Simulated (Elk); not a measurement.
# Optical spectrum of Mg2Ge, level by level, part 2 of 2

Settings are changed, step by step, from a base run on Mg2Ge. The cell comes from an older database entry, whose edges can differ from later determinations, mostly by under a per cent.

Elk 11.2.3 (patched build); DFT, PBEsol, all-electron APW+lo, Dirac cores, scalar-relativistic bands, independent-particle optical response without local fields.

So far, electronic dielectric constant ε∞, mean over x, y and z (by symmetry where fewer were run): step 3 (independent particles) 14.3.

The database entry behind the starting cell differs from later determinations by our own check (0.1 to 0.3 % short, probably kX units), so it need not match the best structure at ambient conditions.

**7. Long-range kernel, α = 2 with scissors of 0.5 eV**

A model kernel that shifts strength to the edge, as excitons do.

This step: DFT, PBEsol, all-electron APW+lo, Dirac cores, scalar-relativistic bands, linear-response TDDFT with the long-range kernel, α = 2, optical limit (Elk 11.2.3 (patched build)).

File elk.in:

```
tasks
  320

fxctype
  200

gmaxrf
  2

optcomp
  1 1

fxclrc
  2 0.0

xctype
  22

nempty
  14

lorbcnd
  .true.

rgkmax
  7.0

swidth
  0.0055124

wplot
  400 100 0
  0.0 0.73499

scissor
  0.018375

sppath
  './'

avec
  0.0000000000 6.0263366114 6.0263366114
  6.0263366114 0.0000000000 6.0263366114
  6.0263366114 6.0263366114 0.0000000000

atoms
  2
  'Ge.in'
  1
  0.0000000000 0.0000000000 0.0000000000   0.000 0.000 0.000
  'Mg.in'
  2
  0.7500000000 0.7500000000 0.7500000000   0.000 0.000 0.000
  0.2500000000 0.2500000000 0.2500000000   0.000 0.000 0.000

ngridk
  6 6 6

vkloff
  0.2500 0.5000 0.6250
```

On the command line:

```
OMP_NUM_THREADS=2 elk
```

The log of the run:

```text
┌─────────────────────────────────┐
│ Elk code version 11.2.3 started │
└─────────────────────────────────┘

Info(readinput): the functional depends on the density's gradient
 muffin-tin radial points multiplied by    2.00000
 (not where nrmtscf is given)

┌────────────────────┐
│ Current task : 320 │
└────────────────────┘

Info(tddftlr):
 Dielectric tensor written to EPSILON_TDDFT_ij.OUT
 Inverse written to EPSINV_TDDFT_ij.OUT
 Macroscopic part written to EPSM_TDDFT_ij.OUT
 for components
  i = 1, j = 1

 Faraday angle parameters Δδ and Δβ written to FARADAY.OUT
 MOKE Kerr angle written to KERR_TDDFT.OUT
 Magnetic linear dichroism (MLD) spectrum written to MLD.OUT

 Note that the q-vector is zero and therefore the head of the
 tensor is a 3 × 3 matrix and the wings are 3 × ngrf matrices

┌──────────────────┐
│ Elk code stopped │
└──────────────────┘
```

The job ended after 4.5 min (2 threads of Arm Neoverse V1, shared host; peak memory 0.13 GiB).

Numbers from this step:

| Property | Result |
| --- | --- |
| electronic dielectric constant ε∞, mean over x, y and z (by symmetry where fewer were run) | -16.57 |
| centre of weight of the strongest loss peak in the window | 12.44 eV |

The kernel is too strong for this crystal: the static ε falls under 1, the response is unstable, and the run has to be discarded or repeated with a weaker kernel.

The runs together. Im ε against photon energy; read off at these points:

```
photon energy (eV)  RPA with local fields  long-range kernel, α = 2 with scissors of 0.5 eV
               1.0                  0.473                                             0.584
               2.0                   4.86                                             0.703
               3.0                   28.0                                              1.12
               3.8                   16.1                                              1.43
               4.0                   13.1                                              1.31
               5.0                   4.57                                              1.03
               6.0                   2.72                                             0.820
               7.0                   1.81                                             0.797
               8.0                   1.14                                             0.606
               9.0                  0.530                                             0.368
              10.0                  0.313                                             0.199
              11.0                  0.285                                             0.181
              12.0                  0.218                                             0.191
              13.0                  0.163                                             0.125
              14.0                  0.158                                             0.115
              15.0                  0.140                                             0.147
              16.0                  0.150                                             0.127
              17.0                  0.129                                             0.116
              18.0                  0.108                                            0.0951
              19.0                  0.106                                            0.0910
```

Against “RPA with local fields”: ε∞ goes from 12.1 to -16.6 and the centre of weight of the strongest loss peak stays at 12.4 eV, at about the same cost with the bands' step included (this step alone took 4.5 min, against 4.7 min). Kernel and scissors change together here, so their effects are mixed.

**8. The ladder**

Missteps, static runs and runs along another axis are left out of this table.

Times include the step that made the bands; memory is that of the last step alone.

Times are for 2 threads of Arm Neoverse V1, shared host. Results by setting:

```
no.                                       run  electronic dielectric constant ε∞, mean over x, y and z (by symmetry where fewer were run)  centre of weight of the strongest loss peak in the window (eV)     time  memory (GiB)
  1                     independent particles                                                                                        14.3                                                           12.60  2.1 min          0.04
  2                     RPA with local fields                                                                                       12.13                                                           12.43  6.8 min          0.13
  3  bootstrap kernel with scissors of 0.5 eV                                                                                       11.30                                                           13.26  6.8 min          0.13
  4                        scissors of 0.5 eV                                                                                       12.45                                                           13.50  2.1 min          0.04
```

**9. Results**

```
electronic dielectric constant ε∞, mean over x, y and z (by symmetry where fewer were run) (independent particles) : 14.3
centre of weight of the strongest loss peak in the window, first axis                                              : 12.6 eV
```

ε∞ moves most in “bootstrap kernel with scissors of 0.5 eV, local fields included” (-21 %), “RPA with local fields” (-15 %) and “scissors of 0.5 eV” (-13 %). On the mesh the gap is 0.36 eV and the least direct gap 1.76 eV, so on this mesh the band edges lie at different points. Across the runs of step 8 the electronic dielectric constant ε∞, mean over x, y and z (by symmetry where fewer were run) runs from 11.3 (bootstrap kernel with scissors of 0.5 eV) to 14.3 (independent particles), while the wall time spans a factor of 3.2. In the base spectrum excitons and phonon-assisted transitions are missing, and so are local fields; PBEsol gaps are as a rule too small, which pulls the onset down and ε∞ up. Long-range and bootstrap kernels model the attraction of electron and hole only roughly. In the base run the sum runs over mesh points 0.28 Å⁻¹ apart with no interpolation, so peaks are partly noise of the mesh and static values carry its error. The mesh is shifted off Γ, so gaps read from it can miss the band edges.

[Machine, clock and banner lines and Python warnings are left out of the logs.]

[Logs are printed without paths, hosts, clocks, repeated set-up lines and the standing remarks that a program may print on its own settings, such as how far it seeks lower states.]

[Hosts, paths, dates, database ids (printed as entryN), source tags and the programs' standing remarks are cut or masked in the printed files.]
